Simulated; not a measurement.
## The substitutional impurity Cs_K in KTaO3 (Pm-3m) at charge −1

How does the lattice of KTaO3 (Pm-3m) respond to Cs_K at charge −1, and which states lie at the filling edge? The model is a cell of 80 host atoms with 1 K taken out and 1 Cs put in.

Method: plane-wave PAW DFT, LDA; relaxation and single points of a defect supercell at fixed charge in a uniform background.

### Step 1. The starting structure

The cell holds 80 atoms: 15 K, 16 Ta, 48 O and 1 Cs. Its edges and angles: a = 11.178 Å, b = 11.178 Å, c = 11.178 Å, α = 60.0°, β = 60.0°, γ = 60.0°. It derives from KTaO3 (space group Pm-3m). Nearest the centre at fractional (0.375, 0.875, 0.375): Cs22 at 0.00 Å, O7 at 2.79 Å, O10 at 2.79 Å, O6 at 2.79 Å, O28 at 2.79 Å, O29 at 2.79 Å, O38 at 2.79 Å, O35 at 2.79 Å. The cell carries charge −1.

Known beforehand: the electronic dielectric constant, 5.45, and the static one, 231.95, computed on the host (DFPT, LDA).

The cell's shortest repeat is 11.2 Å.

The run is spin-polarised, with the moment locked to 1 μB.

### Step 2. Relaxing the atoms, LDA

Random displacements of about 0.08 Å break the site symmetry at the start, so that the relaxation can reach a distorted minimum if there is one. Forces are taken at one point at (¼, ¼, ¼). The cell holds 1 electron more than the neutral one, with a uniform background that keeps it neutral on the whole. The electron count is odd, so at least one spin is unpaired; this run locks the moment at 1 μB.

qm1_M1.relax/input.yaml reads:

```yaml
crystal:
  lattice:
    - [0.0, 7.90395622, 7.90395622]
    - [7.90395622, 0.0, 7.90395622]
    - [7.90395622, 7.90395622, 0.0]
  atoms:
    - { symbol: K, position: [0.125, 0.125, 0.125] }
    - { symbol: K, position: [0.375, 0.375, 0.375] }
    - { symbol: Ta, position: [0.0, 0.0, 0.0] }
    - { symbol: Ta, position: [0.25, 0.25, 0.25] }
    - { symbol: O, position: [0.125, 0.375, 0.125] }
    - { symbol: O, position: [0.375, 0.125, 0.375] }
    - { symbol: O, position: [0.125, 0.125, 0.375] }
    - { symbol: O, position: [0.375, 0.375, 0.125] }
    - { symbol: O, position: [0.125, 0.375, 0.375] }
    - { symbol: O, position: [0.375, 0.125, 0.125] }
    - { symbol: K, position: [0.125, 0.125, 0.625] }
    - { symbol: K, position: [0.375, 0.375, 0.875] }
    - { symbol: Ta, position: [0.0, 0.0, 0.5] }
    - { symbol: Ta, position: [0.25, 0.25, 0.75] }
    - { symbol: O, position: [0.125, 0.375, 0.625] }
    - { symbol: O, position: [0.375, 0.125, 0.875] }
    - { symbol: O, position: [0.125, 0.125, 0.875] }
    - { symbol: O, position: [0.375, 0.375, 0.625] }
    - { symbol: O, position: [0.125, 0.375, 0.875] }
    - { symbol: O, position: [0.375, 0.125, 0.625] }
    - { symbol: K, position: [0.125, 0.625, 0.125] }
    - { symbol: Cs, position: [0.375, 0.875, 0.375] }
    - { symbol: Ta, position: [0.0, 0.5, 0.0] }
    - { symbol: Ta, position: [0.25, 0.75, 0.25] }
    - { symbol: O, position: [0.125, 0.875, 0.125] }
    - { symbol: O, position: [0.375, 0.625, 0.375] }
    - { symbol: O, position: [0.125, 0.625, 0.375] }
    - { symbol: O, position: [0.375, 0.875, 0.125] }
    - { symbol: O, position: [0.125, 0.875, 0.375] }
    - { symbol: O, position: [0.375, 0.625, 0.125] }
    - { symbol: K, position: [0.125, 0.625, 0.625] }
    - { symbol: K, position: [0.375, 0.875, 0.875] }
    - { symbol: Ta, position: [0.0, 0.5, 0.5] }
    - { symbol: Ta, position: [0.25, 0.75, 0.75] }
    - { symbol: O, position: [0.125, 0.875, 0.625] }
    - { symbol: O, position: [0.375, 0.625, 0.875] }
    - { symbol: O, position: [0.125, 0.625, 0.875] }
    - { symbol: O, position: [0.375, 0.875, 0.625] }
    - { symbol: O, position: [0.125, 0.875, 0.875] }
    - { symbol: O, position: [0.375, 0.625, 0.625] }
    - { symbol: K, position: [0.625, 0.125, 0.125] }
    - { symbol: K, position: [0.875, 0.375, 0.375] }
    - { symbol: Ta, position: [0.5, 0.0, 0.0] }
    - { symbol: Ta, position: [0.75, 0.25, 0.25] }
    - { symbol: O, position: [0.625, 0.375, 0.125] }
    - { symbol: O, position: [0.875, 0.125, 0.375] }
    - { symbol: O, position: [0.625, 0.125, 0.375] }
    - { symbol: O, position: [0.875, 0.375, 0.125] }
    - { symbol: O, position: [0.625, 0.375, 0.375] }
    - { symbol: O, position: [0.875, 0.125, 0.125] }
    - { symbol: K, position: [0.625, 0.125, 0.625] }
    - { symbol: K, position: [0.875, 0.375, 0.875] }
    - { symbol: Ta, position: [0.5, 0.0, 0.5] }
    - { symbol: Ta, position: [0.75, 0.25, 0.75] }
    - { symbol: O, position: [0.625, 0.375, 0.625] }
    - { symbol: O, position: [0.875, 0.125, 0.875] }
    - { symbol: O, position: [0.625, 0.125, 0.875] }
    - { symbol: O, position: [0.875, 0.375, 0.625] }
    - { symbol: O, position: [0.625, 0.375, 0.875] }
    - { symbol: O, position: [0.875, 0.125, 0.625] }
    - { symbol: K, position: [0.625, 0.625, 0.125] }
    - { symbol: K, position: [0.875, 0.875, 0.375] }
    - { symbol: Ta, position: [0.5, 0.5, 0.0] }
    - { symbol: Ta, position: [0.75, 0.75, 0.25] }
    - { symbol: O, position: [0.625, 0.875, 0.125] }
    - { symbol: O, position: [0.875, 0.625, 0.375] }
    - { symbol: O, position: [0.625, 0.625, 0.375] }
    - { symbol: O, position: [0.875, 0.875, 0.125] }
    - { symbol: O, position: [0.625, 0.875, 0.375] }
    - { symbol: O, position: [0.875, 0.625, 0.125] }
    - { symbol: K, position: [0.625, 0.625, 0.625] }
    - { symbol: K, position: [0.875, 0.875, 0.875] }
    - { symbol: Ta, position: [0.5, 0.5, 0.5] }
    - { symbol: Ta, position: [0.75, 0.75, 0.75] }
    - { symbol: O, position: [0.625, 0.875, 0.625] }
    - { symbol: O, position: [0.875, 0.625, 0.875] }
    - { symbol: O, position: [0.625, 0.625, 0.875] }
    - { symbol: O, position: [0.875, 0.875, 0.625] }
    - { symbol: O, position: [0.625, 0.875, 0.875] }
    - { symbol: O, position: [0.875, 0.625, 0.625] }
  host:
    repeats: [2, 2, 2]
    atoms:
      - { symbol: K, position: [0.25, 0.25, 0.25] }
      - { symbol: K, position: [0.75, 0.75, 0.75] }
      # ... 8 more atoms of the perfect host
total_charge: -1
basis:
  ecutwfc: 420
  xc_grid: 2
hamiltonian:
  xc: lda
kpoints:
  mp_grid: { grid: [1, 1, 1], shift: [0.25, 0.25, 0.25] }
magnetization:
  spin_polarized: true
  initial_magnetization: 1
  spin_locking: { lock_magnetization: hard }
scf:
  occupations: { method: fixed }
  max_iter: 80
output:
  forces: true
  charged_corrections:
    epsilon: 5.45
    static_epsilon: 231.95
    defect_position: [0.375, 0.875, 0.375]
relax:
  f_tol: 0.01
  max_steps: 80
  random_displacement: { amplitude: 0.08, seed: 3704 }
checkpoint:
  write: "../qm1_M1.relax.run"
  compress: false
  write_wavefunctions: true
  write_every: 100000
```

On the command line:

```bash
> dft run input.yaml --threads 4 --pin off --max-ram 6594MiB --backend cpu --events-out ev --progress --plain --runs-dir out
```

Numbers of over 12 decimals in the logs are rounded to 6 here.

Log:

```text
[... repeated set-up lines and file paths are left out, and long positions are rounded to six places ...]
Engine: dft, aarch64-unknown-linux-gnu
Pseudopotentials: kind: paw
Pseudopotential: K, paw, valence charge 9, recommended cutoff 420 eV (normal), K.paw
Pseudopotential: Ta, paw, valence charge 13, recommended cutoff 420 eV (normal), Ta.paw
Pseudopotential: O, paw, valence charge 6, recommended cutoff 420 eV (normal), O.paw
Pseudopotential: Cs, paw, valence charge 9, recommended cutoff 420 eV (normal), Cs.paw
Functional definition: SPW92
  exchange = slater_x
  correlation = pw_c
Crystal: 80 atoms, lattice volume = 987.560 Å³
Basis set: ecut = 420 eV, 19339 PW (Γ), exchange–correlation on 150×150×150 points (8 copies of the dense FFT grid, shifted against one another)
Bands: 401, of which v1, the nominal top of the filled ones, is band 321 counted from 1 (320 counted from 0)
Symmetry: 1 space group operations
k-points: 1
Non-local potential: K, projectors of the file, l = 0: 3, l = 1: 2, l = 2: 2
Non-local potential: Ta, projectors of the file, l = 0: 3, l = 1: 2, l = 2: 2, l = 3: 1
Non-local potential: O, projectors of the file, l = 0: 2, l = 1: 2, l = 2: 1
Non-local potential: Cs, projectors of the file, l = 0: 3, l = 1: 2, l = 2: 2, l = 3: 2
PAW form: soft (Blöchl's): semilocal exchange-correlation on the pseudo side does not see the compensation charge
PAW frozen core: K, regenerated for the run's functional, and the local potential with it (the file was generated under x = pbe(κ = 0.804, μ = 0.219515), c = pbe(β = 0.066725))
PAW frozen core: Ta, regenerated for the run's functional, and the local potential with it (the file was generated under x = pbe(κ = 0.804, μ = 0.219515), c = pbe(β = 0.066725))
PAW frozen core: O, regenerated for the run's functional, and the local potential with it (the file was generated under x = pbe(κ = 0.804, μ = 0.219515), c = pbe(β = 0.066725))
PAW frozen core: Cs, regenerated for the run's functional, and the local potential with it (the file was generated under x = pbe(κ = 0.804, μ = 0.219515), c = pbe(β = 0.066725))
PAW one-centre angular grid: K, 110 points (default); XC on 64 Gauss nodes
PAW one-centre angular grid: Ta, 590 points (default); XC on 64 Gauss nodes
PAW one-centre angular grid: O, 110 points (default); XC on 64 Gauss nodes
PAW one-centre angular grid: Cs, 194 points (default); XC on 64 Gauss nodes
Initial density: superposition of atomic densities (chi_scale 0.1, normalization cell, long waves kept (reshape's long-wave potential 0.04 eV rms))
Starting moments: Σ|m| = 1 μB on 80 of 80 sites
Initial wavefunctions: pseudopotential atomic-orbital guess
Functional: x = slater, c = lda
SCF iter   1: F=—  HF=-209616.182800 eV  |F-HF|=—  |Δ(HF+E_count)|=         —  Δρ=2.84e-2 (↑2.74e-2 ↓2.84e-2)  dr2=2.73e1  dr2_m=2.61e-2  M=1.000 μB ∫|m|=1.018 μB  β_m=0.30  ethr=3.10e-3  ⟨swp⟩=4.0  Hψ=2580  notcnv=0  defer=150
preconditioner: auto → Resta (q_TF=auto, 2.539 Å⁻¹)  ε∞=4.6  [insulator: Δε(μ)=0.054 eV  Ē_g=13.748 eV  n_scr=282 (ndim 8)  ℏωp=26.0 eV  f_vac=0.000  ε∞_Penn≈4.6]
spin=Collinear: Resta preconditioning applied to the charge; magnetization (m = ρ↑ − ρ↓) channel mixes plain (no charge-response kernel on spin).
SCF iter   2: F=—  HF=-209611.658662 eV  |F-HF|=—  |Δ(HF+E_count)|=    4.52e0  Δρ=1.99e-2 (↑1.93e-2 ↓1.99e-2)  dr2=1.31e1  dr2_m=1.29e-2  M=1.000 μB ∫|m|=1.010 μB  β_m=0.62  ethr=3.10e-3  ⟨swp⟩=2.0  Hψ=861  notcnv=0  defer=150
SCF iter   3: F=—  HF=-209607.607813 eV  |F-HF|=—  |Δ(HF+E_count)|=    4.05e0  Δρ=4.26e-3 (↑4.19e-3 ↓4.26e-3)  dr2=6.97e-1  dr2_m=2.36e-3  M=1.000 μB ∫|m|=1.069 μB  β_m=0.64  ethr=2.05e-3  ⟨swp⟩=3.0  Hψ=1181  notcnv=0  defer=150
SCF iter   4: F=—  HF=-209607.459103 eV  |F-HF|=—  |Δ(HF+E_count)|=   1.49e-1  Δρ=1.95e-3 (↑1.95e-3 ↓1.90e-3)  dr2=1.32e-1  dr2_m=1.49e-4  M=1.000 μB ∫|m|=1.098 μB  β_m=0.68  ethr=1.09e-4  ⟨swp⟩=2.0  Hψ=1325  notcnv=0  defer=157
SCF iter   5: F=—  HF=-209607.429365 eV  |F-HF|=—  |Δ(HF+E_count)|=   2.97e-2  Δρ=6.28e-4 (↑6.28e-4 ↓6.19e-4)  dr2=1.23e-2  dr2_m=1.88e-5  M=1.000 μB ∫|m|=1.114 μB  β_m=0.74  ethr=2.05e-5  ⟨swp⟩=2.0  Hψ=1117  notcnv=0  defer=157
SCF iter   6: F=—  HF=-209607.428303 eV  |F-HF|=—  |Δ(HF+E_count)|=   1.06e-3  Δρ=3.90e-4 (↑3.90e-4 ↓3.84e-4)  dr2=4.70e-3  dr2_m=1.90e-5  M=1.000 μB ∫|m|=1.118 μB  β_m=0.64  ethr=1.91e-6  ⟨swp⟩=2.0  Hψ=1133  notcnv=0  defer=157
SCF iter   7: F=—  HF=-209607.427434 eV  |F-HF|=—  |Δ(HF+E_count)|=   8.70e-4  Δρ=7.05e-5 (↑7.05e-5 ↓6.66e-5)  dr2=1.30e-4  dr2_m=1.45e-6  M=1.000 μB ∫|m|=1.118 μB  β_m=0.73  ethr=7.33e-7  ⟨swp⟩=2.0  Hψ=1087  notcnv=0  defer=150
SCF iter   8: F=—  HF=-209607.429285 eV  |F-HF|=—  |Δ(HF+E_count)|=   1.85e-3  Δρ=2.87e-5 (↑2.87e-5 ↓2.67e-5)  dr2=2.52e-5  dr2_m=2.60e-7  M=1.000 μB ∫|m|=1.118 μB  β_m=0.71  ethr=2.03e-8  ⟨swp⟩=2.0  Hψ=1127  notcnv=0  defer=150
SCF iter   9: F=—  HF=-209607.429284 eV  |F-HF|=—  |Δ(HF+E_count)|=   1.29e-6  Δρ=1.23e-5 (↑1.23e-5 ↓1.18e-5)  dr2=4.59e-6  dr2_m=1.63e-8  M=1.000 μB ∫|m|=1.118 μB  β_m=0.66  ethr=3.93e-9  ⟨swp⟩=2.0  Hψ=1129  notcnv=0  defer=150
SCF iter  10: F=-209607.429283 eV  HF=-209607.429283 eV  |F-HF|=6.75e-8  |Δ(HF+E_count)|=   6.17e-7  Δρ=3.26e-6 (↑3.26e-6 ↓2.81e-6)  dr2=3.00e-7  dr2_m=7.91e-9  M=1.000 μB ∫|m|=1.118 μB  ethr=3.90e-10  ⟨swp⟩=4.0  Hψ=1928  notcnv=0
SCF 1 converged in 10 iterations: F = -209607.429283 eV  dr2 = 3.00e-7
  greatest PAW one-centre occupation: 1.000 electrons in one spin orbital (limit 2), on the Ta atom at site 73 (counted from 0), in its partial waves of l = 0
relax step   1: F+E_penalty+E_count = -209607.42928284 eV  Δ(F+E_penalty+E_count) = +0.000e0 eV  max|allowed force component| = 4.909e0 eV/Å  Δτ_max = 0.0000 Å  (10 SCF iters, dr2 threshold 2.50e-6 eV, accepted)
[... the SCF cycles and remarks between the steps are left out from here to the last step ...]
relax step   2: F+E_penalty+E_count = -209610.73109618 eV  Δ(F+E_penalty+E_count) = -3.302e0 eV  max|allowed force component| = 9.642e-1 eV/Å  Δτ_max = 0.1955 Å  (7 SCF iters, dr2 threshold 1.00e-4 eV, accepted)
relax step   3: F+E_penalty+E_count = -209611.26401273 eV  Δ(F+E_penalty+E_count) = -5.329e-1 eV  max|allowed force component| = 1.408e-1 eV/Å  Δτ_max = 0.1247 Å  (7 SCF iters, dr2 threshold 5.81e-5 eV, accepted)
relax step   4: F+E_penalty+E_count = -209611.27006686 eV  Δ(F+E_penalty+E_count) = -6.054e-3 eV  max|allowed force component| = 1.448e-2 eV/Å  Δτ_max = 0.0219 Å  (6 SCF iters, dr2 threshold 1.24e-6 eV, accepted)
relax step   5: F+E_penalty+E_count = -209611.27010680 eV  Δ(F+E_penalty+E_count) = -3.994e-5 eV  max|allowed force component| = 1.540e-2 eV/Å  Δτ_max = 0.0075 Å  (6 SCF iters, accepted)
relax step   6: F+E_penalty+E_count = -209611.27051324 eV  Δ(F+E_penalty+E_count) = -4.064e-4 eV  max|allowed force component| = 1.955e-2 eV/Å  Δτ_max = 0.0054 Å  (6 SCF iters, accepted)
relax step   7: F+E_penalty+E_count = -209611.27064646 eV  Δ(F+E_penalty+E_count) = -1.332e-4 eV  max|allowed force component| = 2.538e-3 eV/Å  Δτ_max = 0.0024 Å  (5 SCF iters, dr2 threshold 3.82e-7 eV, accepted)
iter 1 solved again at ethr=1.14e-11 eV; its pass at ethr=3.10e-3 eV (dr2=7.33e-8 eV) is discarded
SCF iter   1: F=—  HF=-209611.270647 eV  |F-HF|=—  |Δ(HF+E_count)|=         —  Δρ=1.38e-6 (↑1.38e-6 ↓1.30e-6)  dr2=7.33e-8  dr2_m=1.95e-10  M=1.000 μB ∫|m|=1.135 μB  β_m=0.30  ethr=1.14e-11  ⟨swp⟩=1.0  Hψ=1950  notcnv=0  defer=150
SCF iter   2: F=-209611.270646 eV  HF=-209611.270646 eV  |F-HF|=8.38e-9  |Δ(HF+E_count)|=   7.95e-9  Δρ=7.97e-7 (↑7.97e-7 ↓7.62e-7)  dr2=2.72e-8  dr2_m=1.13e-10  M=1.000 μB ∫|m|=1.135 μB  ethr=1.14e-11  ⟨swp⟩=3.0  Hψ=1543  notcnv=0
SCF 8 converged in 2 iterations: F = -209611.270646 eV  dr2 = 2.72e-8
relax step   8: F+E_penalty+E_count = -209611.27064649 eV  Δ(F+E_penalty+E_count) = -2.570e-8 eV  max|allowed force component| = 2.548e-3 eV/Å  Δτ_max = 0.0000 Å  (2 SCF iters, accepted)
NSCF: frozen V_eff on 1 k-points
the band table was solved once a step of the walk had ended and its energy, with any forces and stress, was formed, with the checks that follow a solve (3394 applications of the Hamiltonian). They found nothing against the state; [...]
SCF converged after 2 iterations
Magnetization: 1.0000 μB (321.0000 up, 320.0000 down)
Absolute magnetization: 1.1357 μB (∫|ρ↑−ρ↓|, with the PAW one-centre terms)
Spin contamination: 0.0003 ħ² per cell (⟨S²⟩ above its minimum at these occupations)
Per-site moments (μB) at R_I (Å): [(0.000839841, 1.152289), (0.000767982, 1.131879), (0.024450, 0.813303), [... 77 left out ...]
Free energy (F): -209611.270646 eV
Harris-Foulkes:  -209611.270646 eV  (|F-HF|=8.38e-9)
Internal energy: -209611.270646 eV  (E = F + TS)
E sigma→0 (E₀):  -209611.270646 eV
Fermi energy:    11.323803 (↑ 11.323803, ↓ 8.917521) eV
--- Per-component energies (eV) ---
  E_band       = -3791.430234
  E_kinetic    = 18230.570027
  E_local      = -34788.918238  (includes V_loc(G=0)·N_el)
  E_nonlocal   = 2987.193425
  E_hartree    = 12147.226541
  E_xc         = -9148.936318
  E_vxc        = -10361.232435  (∫ρ·V_xc dr)
  E_paw        = -153504.073141  (= ΣΔE_a)
  E_vpaw       = -4153.616120  (= ΣTr[D̂ρ^β])
  E_aug_tail   = 0.119947  (compensation charges beyond the density's cutoff)
  E_ewald      = -45547.380622
  E_core_change = 12.927731  (= ΣΔE_core)
  E_smearing   = -0.000000  (= −TS)
  E_closure    = 0.000000  (closes the sum)
  E_deformation_potential = -19.476576  (in the stress; not in F)
  Σ components = -209611.270646   (vs F -209611.270646, Δ=0.00e0)
--- Forces (eV/Å), atoms counted from 1 ---
  atom   1  K      0.00009378    -0.00003877    -0.00003351
  atom   2  K     -0.00011266    -0.00003057    -0.00011052
  [... 3 atoms left out ...]
  atom   6  O     -0.00037626     0.00070318    -0.00034248
  [... 3 atoms left out ...]
  atom  10  O      0.00041710     0.00079832    -0.00035376
  [... 11 atoms left out ...]
  atom  22  Cs    -0.00003954    -0.00036387     0.00048166
  [... 3 atoms left out ...]
  atom  26  O     -0.00018102    -0.00059789    -0.00005243
  [... 1 atom left out ...]
  atom  28  O      0.00062202    -0.00003843    -0.00071411
  atom  29  O      0.00186483    -0.00027004    -0.00014010
  [... 8 atoms left out ...]
  atom  38  O     -0.00009976     0.00022305     0.00125147
  [... 26 atoms left out ...]
  atom  65  O     -0.00073626     0.00195473     0.00001273
  [... 1 atom left out ...]
  atom  67  O     -0.00004349     0.00093142     0.00213201
  [... 1 atom left out ...]
  atom  69  O     -0.00118179     0.00047157     0.00053978
  [... 11 atoms left out ...]
  max |Σ_I F_I| component: 9.34e-5 eV/Å
--- Charged-cell corrections in eV (Makov–Payne, q = -1.000 e, ε = 231.950) ---
  F (periodic)     = -209611.270646  (uncorrected; the corrections below are reported, never added to it)
  E_corr1          = +0.009003  (monopole, q²α_M/2εL)
  F Makov-Payne    = -209611.261644  (F + E_corr1; no measured alignment; for a localised charge, not one spread in a band: unchecked)
  no potential alignment in this run, which stands beside a crystal: run the host's input off dft write-host-input, and read the two finished runs by dft place-levels (neither reads a slab, a wire or a sheet, whose cell leaves a vacuum)
--- Band table (eV) ---
  k-point 0 ↑: bands = ["-58.2376", "-58.2376", "-58.2343", "-58.2342", [... 393 left out ...] "18.0946", "18.0949", "18.1779", "18.1928"]
  k-point 0 ↓: bands = ["-58.2140", "-58.2139", "-58.2121", "-58.2120", [... 393 left out ...] "18.1069", "18.1071", "18.1846", "18.2014"]
--- Relaxed structure (8 steps of the walk, 8 accepted, 0 SCFs on fresh bases) ---
  F+E_penalty+E_count = -209611.27064649 eV   max|allowed force component| = 2.548e-3 eV/Å
  atoms:
    - { symbol: K, position: [0.126005, 0.125080, 0.124646] }
    - { symbol: K, position: [0.376026, 0.375024, 0.374682] }
    [... 3 atoms left out ...]
    - { symbol: O, position: [0.375891, 0.129647, 0.374558] }
    [... 3 atoms left out ...]
    - { symbol: O, position: [0.376022, 0.129857, 0.119822] }
    [... 11 atoms left out ...]
    - { symbol: Cs, position: [0.376025, 0.875007, 0.374691] }
    [... 3 atoms left out ...]
    - { symbol: O, position: [0.376159, 0.620355, 0.374846] }
    [... 1 atom left out ...]
    - { symbol: O, position: [0.376188, 0.875110, 0.120042] }
    - { symbol: O, position: [0.121436, 0.875103, 0.374834] }
    [... 8 atoms left out ...]
    - { symbol: O, position: [0.375893, 0.874842, 0.629342] }
    [... 26 atoms left out ...]
    - { symbol: O, position: [0.630832, 0.875012, 0.119857] }
    [... 1 atom left out ...]
    - { symbol: O, position: [0.630826, 0.620151, 0.374690] }
    [... 1 atom left out ...]
    - { symbol: O, position: [0.630613, 0.874852, 0.374586] }
    [... 11 atoms left out ...]
```

It took 4.2 min on 4 threads of Arm Neoverse V2, shared host; peak memory 4.3 GiB.

Relaxation path:

```csv
step,energy less that of the first step (eV),largest force component (eV/Å)
1,0.0000,4.9088
2,-3.3018,0.9642
3,-3.8347,0.1408
4,-3.8408,0.0145
5,-3.8408,0.0154
6,-3.8412,0.0196
7,-3.8414,0.0025
8,-3.8414,0.0025
```

The atoms that moved most (Å, from the sites as typed, ahead of the random displacement, the mean shift of all atoms taken out):

```csv
atom,dx,dy,dz,length
O40,0.000,0.039,-0.039,0.055
O10,0.000,-0.039,0.038,0.054
O35,0.038,0.000,-0.038,0.054
O67,-0.038,0.038,0.000,0.054
O65,-0.038,0.000,0.038,0.054
O7,0.038,-0.038,0.000,0.054
O28,-0.036,-0.035,0.002,0.051
O6,0.036,-0.002,0.036,0.050
```

The largest force component ends at 0.0025 eV/Å, within the tolerance of 0.01 eV/Å. The energy fell by 3.84 eV, counted from the randomly displaced start.

Neighbours of Cs22 at the end:

```csv
atom,distance (Å)
O69,2.844
O29,2.844
O38,2.845
O6,2.845
O26,2.845
O28,2.845
O7,2.848
O65,2.848
O35,2.848
O67,2.848
O10,2.849
O40,2.849
```

(Continued in part 2 of 2.)

[Logs are printed without paths, hosts, clocks, repeated set-up lines and the standing remarks that a program may print on its own settings, such as how far it seeks lower states.]

[Hosts, paths, dates, database ids (printed as entryN), source tags and the programs' standing remarks are cut or masked in the printed files.]

[A defect's name tells the site on which it was built; relaxed atoms can leave that site.]

[For some hosts the program warned that the k-mesh of the response run may be too coarse for force constants and the static dielectric constant; such warnings are not shown here.]
